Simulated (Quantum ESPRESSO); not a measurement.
# Bilayer T-MoS2: surface electronic structure, part 2 of 7

Aim: the bands that angle-resolved photoemission would see on bilayer T-MoS2, and the vacuum level.

Quantum ESPRESSO 7.5; DFT, PBE, plane waves, ultrasoft GBRV pseudopotentials, scalar-relativistic.

So far. Step 2 (The crystal that the slab is cut from): The run ends at a pressure of 7.64 GPa, with forces up to 0.97 eV/Å.

## (3) Relaxation

System of this step: MoS2. The cell holds 6 atoms: 4 S and 2 Mo. Cell: a = 3.171 Å, b = 3.171 Å, c = 24.172 Å, α = 90.0°, β = 90.0°, γ = 120.0°. It derives from MoS2. How the cell was made: sheets cut from a layered crystal; 2 sheets. Regions: L1, 1 atom (1 S); L2, 1 atom (1 Mo); L3, 1 atom (1 S); rest, 3 atoms (2 S and 1 Mo). Vacuum lies along c.

The cut or typed positions aren't at rest, and spectra shift with geometry, so the relaxation comes first. A dispersion term is on, which sets the spacing of the sheets.

relax.in reads:

```
&control
  calculation = 'vc-relax'
  prefix = 'pes'
  outdir = './tmp'
  pseudo_dir = './pp'
  tprnfor = .true.
  nstep = 45
  forc_conv_thr = 0.00117
/
&system
  ibrav = 0
  nat = 6
  ntyp = 2
  ecutwfc = 40.0
  ecutrho = 200.0
  occupations = 'smearing'
  nbnd = 34
  smearing = 'fd'
  degauss = 0.00147
  vdw_corr = 'dft-d3'
  dftd3_version = 4
/
&electrons
  conv_thr = 3.6e-08
  mixing_beta = 0.3
  electron_maxstep = 120
  mixing_mode = 'local-TF'
/
&ions
/
&cell
  cell_dofree = '2Dxy'
/
ATOMIC_SPECIES
S 32.0600 s_pbe_v1.4.uspp.F.UPF
Mo 95.9500 mo_pbe_v1.uspp.F.UPF
CELL_PARAMETERS angstrom
 3.171000000 0.000000000 0.000000000
 -1.585500000 2.746166555 0.000000000
 0.000000000 0.000000000 24.172495000
ATOMIC_POSITIONS crystal
S 0.000000000 0.000000000 0.689730001
Mo 0.333333333 0.666666667 0.626486667
S 0.666666667 0.333333333 0.563243334
S 0.333333333 0.666666667 0.436756666
Mo 0.666666667 0.333333333 0.373513333
S 0.000000000 0.000000000 0.310269999
K_POINTS automatic
12 12 1 0 0 0
```

Started as:

```console
$ OMP_NUM_THREADS=1 mpirun -n 4 pw.x -nk 4 -in relax.in > relax.out
```

The program printed:

```text
[banner, memory and clock lines left out]
Program PWSCF v.7.5 starts

          URL

     Message from routine setup:
     using ibrav=0 with symmetry is DISCOURAGED, use correct ibrav instead

     G-vector sticks info

     bravais-lattice index     =            0
     lattice parameter (alat)  =       5.9923  a.u.
     unit-cell volume          =    1420.4999 (a.u.)^3
     number of atoms/cell      =            6
     number of atomic types    =            2
     number of electrons       =        52.00
     number of Kohn-Sham states=           34
     kinetic-energy cutoff     =      40.0000  Ry
     charge density cutoff     =     200.0000  Ry
     scf convergence threshold =      3.6E-08
     mixing beta               =       0.3000
     number of iterations used =            8  local-TF  mixing
     energy convergence thresh.=      1.0E-04
     force convergence thresh. =      1.2E-03
     press convergence thresh. =      5.0E-01
     Exchange-correlation= SLA  PW   PBE  PBE
                           (   1   4   3   4   0   0   0)
     nstep                     =           45

     celldm(1)=   5.992322  celldm(2)=   0.000000  celldm(3)=   0.000000
     celldm(4)=   0.000000  celldm(5)=   0.000000  celldm(6)=   0.000000

     crystal axes: (cart. coord. in units of alat)
               a(1) = (   1.000000   0.000000   0.000000 )
               a(2) = (  -0.500000   0.866025   0.000000 )
               a(3) = (   0.000000   0.000000   7.622988 )

     reciprocal axes: (cart. coord. in units 2 pi/alat)
               b(1) = (  1.000000  0.577350 -0.000000 )
               b(2) = (  0.000000  1.154701  0.000000 )
               b(3) = (  0.000000 -0.000000  0.131182 )

     PseudoPot. # 1 for S  read from file:
     ./pp/s_pbe_v1.4.uspp.F.UPF
     Pseudo is Ultrasoft + core correction, Zval =  6.0
     Generated by new atomic code, or converted to UPF format
     Using radial grid of  907 points,  6 beta functions with:
                l(1) =   0
                l(2) =   0
                l(3) =   1
                l(4) =   1
                l(5) =   2
                l(6) =   2
     Q(r) pseudized with  8 coefficients,  rinner =    1.300   1.300   1.300
                                                       1.300   1.300

     PseudoPot. # 2 for Mo read from file:
     ./pp/mo_pbe_v1.uspp.F.UPF
     Pseudo is Ultrasoft + core correction, Zval = 14.0
     Generated by new atomic code, or converted to UPF format
     Using radial grid of  889 points,  6 beta functions with:
                l(1) =   0
                l(2) =   0
                l(3) =   1
                l(4) =   1
                l(5) =   2
                l(6) =   2
     Q(r) pseudized with  6 coefficients,  rinner =    1.000   1.000   1.000
                                                       1.000   1.000

     atomic species   valence    mass     pseudopotential
     S                 6.00    32.06000     S ( 1.00)
     Mo               14.00    95.95000     Mo( 1.00)

     12 Sym. Ops., with inversion, found

   Cartesian axes

     site n.     atom                  positions (alat units)
         1        S      tau(   1) = (   0.0000000   0.0000000   5.2578035  )
         2        Mo     tau(   2) = (  -0.0000000   0.5773503   4.7757004  )
         3        S      tau(   3) = (   0.5000000   0.2886751   4.2935972  )
         4        S      tau(   4) = (  -0.0000000   0.5773503   3.3293908  )
         5        Mo     tau(   5) = (   0.5000000   0.2886751   2.8472877  )
         6        S      tau(   6) = (   0.0000000   0.0000000   2.3651845  )

     DFT-D3 Dispersion Correction (3-body terms):
       Reference C6 values for interpolation:

         atom   Coordination number   C6
         S          0.000           268.01
         S          0.995           261.99
         S          1.990           251.62
         Mo         0.000          1691.79
         Mo         1.942          1004.01
         Mo        11.056           674.22

       Values used:

         atom   Coordination number  R0_AB[au]  C6      C8
         S          3.666            3.128    251.62  12327.25
         Mo        10.076            3.547    674.22  77634.20
         S          3.746            3.128    251.62  12327.25
         S          3.746            3.128    251.62  12327.25
         Mo        10.076            3.547    674.22  77634.20
         S          3.666            3.128    251.62  12327.25

         Molecular C6 ( Ry / a.u.^6 ) =     13294.63

     number of k points=    19  Fermi-Dirac smearing, width (Ry)=  0.0015
                       cart. coord. in units 2pi/alat
        k(    1) = (   0.0000000   0.0000000   0.0000000), wk =   0.0138889
        k(    2) = (   0.0000000   0.0962250   0.0000000), wk =   0.0833333
        k(    3) = (   0.0000000   0.1924501   0.0000000), wk =   0.0833333
        k(    4) = (   0.0000000   0.2886751   0.0000000), wk =   0.0833333
        k(    5) = (   0.0000000   0.3849002   0.0000000), wk =   0.0833333
        k(    6) = (   0.0000000   0.4811252   0.0000000), wk =   0.0833333
        k(    7) = (   0.0000000  -0.5773503   0.0000000), wk =   0.0416667
        k(    8) = (   0.0833333   0.1443376   0.0000000), wk =   0.0833333
        k(    9) = (   0.0833333   0.2405626   0.0000000), wk =   0.1666667
        k(   10) = (   0.0833333   0.3367877   0.0000000), wk =   0.1666667
        k(   11) = (   0.0833333   0.4330127   0.0000000), wk =   0.1666667
        k(   12) = (   0.0833333   0.5292377   0.0000000), wk =   0.1666667
        k(   13) = (   0.1666667   0.2886751   0.0000000), wk =   0.0833333
        k(   14) = (   0.1666667   0.3849002   0.0000000), wk =   0.1666667
        k(   15) = (   0.1666667   0.4811252   0.0000000), wk =   0.1666667
        k(   16) = (   0.1666667   0.5773503   0.0000000), wk =   0.0833333
        k(   17) = (   0.2500000   0.4330127   0.0000000), wk =   0.0833333
        k(   18) = (   0.2500000   0.5292377   0.0000000), wk =   0.1666667
        k(   19) = (   0.3333333   0.5773503   0.0000000), wk =   0.0277778

     Dense  grid:    68083 G-vectors     FFT dimensions: (  27,  27, 216)

     Smooth grid:    48315 G-vectors     FFT dimensions: (  25,  25, 192)

     Initial potential from superposition of free atoms

     starting charge      51.9977, renormalised to      52.0000

     negative rho (up, down):  2.831E-03 0.000E+00
     Starting wfcs are   42 randomized atomic wfcs

     per-process dynamical memory:    75.8 Mb

     Self-consistent Calculation

     iteration #  1     ecut=    40.00 Ry     beta= 0.30
[...]
k =-0.0000 0.3896 0.0000 (  6040 PWs)   bands (ev):

[...]
k =-0.0000 0.4870 0.0000 (  6066 PWs)   bands (ev):

[...]
k = 0.0000-0.5844 0.0000 (  6048 PWs)   bands (ev):

[...]
k = 0.1687 0.4870 0.0000 (  6104 PWs)   bands (ev):

[...]
k = 0.1687 0.5844 0.0000 (  6098 PWs)   bands (ev):

[...]
k = 0.2531 0.4383 0.0000 (  6098 PWs)   bands (ev):

[...]
k = 0.2531 0.5357 0.0000 (  6118 PWs)   bands (ev):

[...]
k = 0.3374 0.5844 0.0000 (  6162 PWs)   bands (ev):

[...]
the Fermi energy is     3.3656 ev

!    total energy              =    -375.49563117 Ry
[...]
smearing contrib. (-TS)   =      -0.00031439 Ry
     internal energy E=F+TS    =    -375.49531678 Ry

     The total energy is F=E-TS. E is the sum of the following terms:
     one-electron contribution =   -2541.66462037 Ry
     hartree contribution      =    1278.34107887 Ry
     xc contribution           =     -72.56237427 Ry
     ewald contribution        =     960.54988240 Ry
     DFT-D3 Dispersion         =      -0.15928341 Ry

     convergence has been achieved in  12 iterations

[...]
Forces acting on atoms (cartesian axes, Ry/au):

     atom    1 type  1   force =    -0.00000000   -0.00000000   -0.00292786
     atom    2 type  2   force =     0.00000000    0.00000000   -0.00100879
     atom    3 type  1   force =    -0.00000000    0.00000000    0.00179995
     atom    4 type  1   force =    -0.00000000   -0.00000000   -0.00179995
     atom    5 type  2   force =     0.00000000    0.00000000    0.00100879
     atom    6 type  1   force =    -0.00000000   -0.00000000    0.00292786

     Total force =     0.005066     Total SCF correction =     0.000100

     Computing stress (Cartesian axis) and pressure

[...]
total   stress  (Ry/bohr**3)                   (kbar)     P=       -3.43
  -0.00001278   0.00000000  -0.00000000           -1.88        0.00       -0.00
   0.00000000  -0.00001278  -0.00000000            0.00       -1.88       -0.00
   0.00000000   0.00000000  -0.00004436            0.00        0.00       -6.53

     Energy error            =      3.5E-04 Ry
     Gradient error          =      2.9E-03 Ry/Bohr
     Cell gradient error     =      1.9E+00 kbar

     number of scf cycles    =   7
     number of bfgs steps    =   6

     enthalpy           old  =    -375.4952806559 Ry
     enthalpy           new  =    -375.4956311698 Ry

     CASE: enthalpy          _new < enthalpy          _old

     new trust radius        =       0.0067797852 bohr
     new conv_thr            =       0.0000000009 Ry

     new unit-cell volume =   1383.88877 a.u.^3 (   205.07116 Ang^3 )
     density =      2.59230 g/cm^3

CELL_PARAMETERS (angstrom)
   3.129869549   0.000000000   0.000000000
  -1.564934775   2.710546540   0.000000000
   0.000000000   0.000000000  24.172495000

ATOMIC_POSITIONS (crystal)
S                0.0000000000        0.0000000000        0.6926905176
Mo               0.3333333330        0.6666666670        0.6261107249
S                0.6666666670        0.3333333330        0.5594082753
S                0.3333333330        0.6666666670        0.4405917247
Mo               0.6666666670        0.3333333330        0.3738892751
S               -0.0000000000       -0.0000000000        0.3073094824

     XML data file
     NEW-OLD atomic charge density approx. for the potential
     New effective cutoffs (rho, wfc):  204.97   41.03

[...]
per-process dynamical memory:    82.0 Mb

     Self-consistent Calculation

[...]
Threshold (ethr) on eigenvalues was too large:
     Diagonalizing with lowered threshold

[...]
total energy              =    -375.49567018 Ry
     estimated scf accuracy    <       0.00000835 Ry

     iteration #  3     ecut=    40.00 Ry     beta= 0.30
     Davidson diagonalization with overlap
     ethr =  1.61E-08,  avg # of iterations =  1.6

     negative rho (up, down):  3.131E-03 0.000E+00

     total energy              =    -375.49567071 Ry
     estimated scf accuracy    <       0.00000078 Ry

     iteration #  4     ecut=    40.00 Ry     beta= 0.30
     Davidson diagonalization with overlap
     ethr =  1.51E-09,  avg # of iterations =  2.3

     negative rho (up, down):  3.128E-03 0.000E+00

     total energy              =    -375.49567081 Ry
     estimated scf accuracy    <       0.00000012 Ry

     iteration #  5     ecut=    40.00 Ry     beta= 0.30
     Davidson diagonalization with overlap
     ethr =  2.33E-10,  avg # of iterations =  2.7

     negative rho (up, down):  3.128E-03 0.000E+00

     total energy              =    -375.49567083 Ry
     estimated scf accuracy    <       0.00000003 Ry

     iteration #  6     ecut=    40.00 Ry     beta= 0.30
     Davidson diagonalization with overlap
     ethr =  6.08E-11,  avg # of iterations =  1.8

     negative rho (up, down):  3.126E-03 0.000E+00

     total energy              =    -375.49567083 Ry
     estimated scf accuracy    <       0.00000003 Ry

     iteration #  7     ecut=    40.00 Ry     beta= 0.30
     Davidson diagonalization with overlap
     ethr =  4.88E-11,  avg # of iterations =  2.0

     negative rho (up, down):  3.129E-03 0.000E+00

     total energy              =    -375.49567083 Ry
     estimated scf accuracy    <       0.00000001 Ry

     iteration #  8     ecut=    40.00 Ry     beta= 0.30
     Davidson diagonalization with overlap
     ethr =  2.71E-11,  avg # of iterations =  1.1

     negative rho (up, down):  3.134E-03 0.000E+00

     total energy              =    -375.49567083 Ry
     estimated scf accuracy    <          6.0E-09 Ry

     iteration #  9     ecut=    40.00 Ry     beta= 0.30
     Davidson diagonalization with overlap
     ethr =  1.16E-11,  avg # of iterations =  2.0

     negative rho (up, down):  3.143E-03 0.000E+00

     total energy              =    -375.49567082 Ry
     estimated scf accuracy    <          2.6E-09 Ry

     iteration # 10     ecut=    40.00 Ry     beta= 0.30
     Davidson diagonalization with overlap
     ethr =  4.95E-12,  avg # of iterations =  2.0

     negative rho (up, down):  3.150E-03 0.000E+00

     End of self-consistent calculation

          k = 0.0000 0.0000 0.0000 (  6007 PWs)   bands (ev):

[...]
6.6931   6.6931

          k =-0.0000 0.0975 0.0000 (  5993 PWs)   bands (ev):

[...]
6.5413   6.6539

          k =-0.0000 0.1950 0.0000 (  6041 PWs)   bands (ev):

[...]
6.4620   6.6171

          k =-0.0000 0.2925 0.0000 (  6032 PWs)   bands (ev):

[...]
6.5014   6.6952

          k =-0.0000 0.3900 0.0000 (  6040 PWs)   bands (ev):

[...]
6.8270   7.0782

          k =-0.0000 0.4874 0.0000 (  6066 PWs)   bands (ev):

[...]
7.1287   7.6829

          k = 0.0000-0.5849 0.0000 (  6048 PWs)   bands (ev):

[...]
-9.9519  -9.8828  -9.1762  -9.0956  -3.7329  -3.6198  -2.1203  -2.0300
    -1.6467  -1.3440  -0.5571  -0.5031   0.5331   0.5816   1.0697   1.2460
     1.8595   2.0192   4.7467   4.7469   5.2543   5.4095   6.6647   6.9506
     7.4592   7.8969

          k = 0.0844 0.1462 0.0000 (  6024 PWs)   bands (ev):

   -58.3506 -58.3506 -32.4256 -32.4256 -32.3696 -32.3696 -32.3075 -32.3075
   -11.3611 -11.1574 -10.4608 -10.2069  -3.0347  -2.4078  -1.4554  -1.0986
    -0.1500  -0.1237   0.5657   1.1032   1.1659   1.2061   1.6826   1.7899
     2.2362   2.6719   3.7602   3.8146   3.8995   4.0066   6.0712   6.1257
     6.3236   6.4692

          k = 0.0844 0.2437 0.0000 (  6049 PWs)   bands (ev):

   -58.3407 -58.3407 -32.4597 -32.4597 -32.4068 -32.4068 -32.3330 -32.3330
   -10.9539 -10.7539 -10
```

The job ended after 4.9 min (4 MPI ranks of AMD EPYC 7R43, shared host; 20 min of CPU time).

Relaxation path:

| step | energy less that of the first step (eV) | largest force (eV/Å) | volume (Å³) |
| --- | --- | --- | --- |
| 1 | 0.0000 | 0.9889 | 210.50 |
| 2 | -0.0670 | 0.6000 | 211.60 |
| 3 | -0.0995 | 0.2508 | 212.02 |
| 4 | -0.1104 | 0.0679 | 211.44 |
| 5 | -0.1205 | 0.1188 | 209.85 |
| 6 | -0.1301 | 0.1515 | 207.33 |
| 7 | -0.1348 | 0.0753 | 205.45 |
| 8 | -0.1354 | 0.0279 | 205.07 |
| 9 | -0.1329 | 0.0280 | 205.07 |

| cell as run | before | after | change |
| --- | --- | --- | --- |
| a (Å) | 3.171 | 3.130 | -1.3 % |
| b (Å) | 3.171 | 3.130 | -1.3 % |

The atoms that moved most (Å, along periodic axes as changes of fractional coordinates times the final cell, across vacuum about the mean position):

| atom | dx | dy | dz | length |
| --- | --- | --- | --- | --- |
| S3 | 0.000 | 0.000 | -0.093 | 0.093 |
| S4 | 0.000 | 0.000 | 0.093 | 0.093 |
| S6 | 0.000 | 0.000 | -0.072 | 0.072 |
| S1 | 0.000 | 0.000 | 0.072 | 0.072 |
| Mo5 | 0.000 | 0.000 | 0.009 | 0.009 |
| Mo2 | 0.000 | 0.000 | -0.009 | 0.009 |

Numbers from this step:

| Property | Result |
| --- | --- |
| free energy | -5108.8764 eV |
| Fermi energy | 3.384 eV |
| pressure | -0.118 GPa |

The relaxation ends with a largest force of 0.028 eV/Å.

(Continued in part 3 of 7.)

[Logs are printed without paths, hosts, clocks, repeated set-up lines and the standing remarks that a program may print on its own settings, such as how far it seeks lower states.]

[Hosts, paths, dates, database ids (printed as entryN), source tags and the programs' standing remarks are cut or masked in the printed files.]

[Maps of the electrostatic potential energy from the unnamed code leave out the sawtooth potential of an applied field or a dipole correction, so their vacuum need not be flat; work functions include it.]
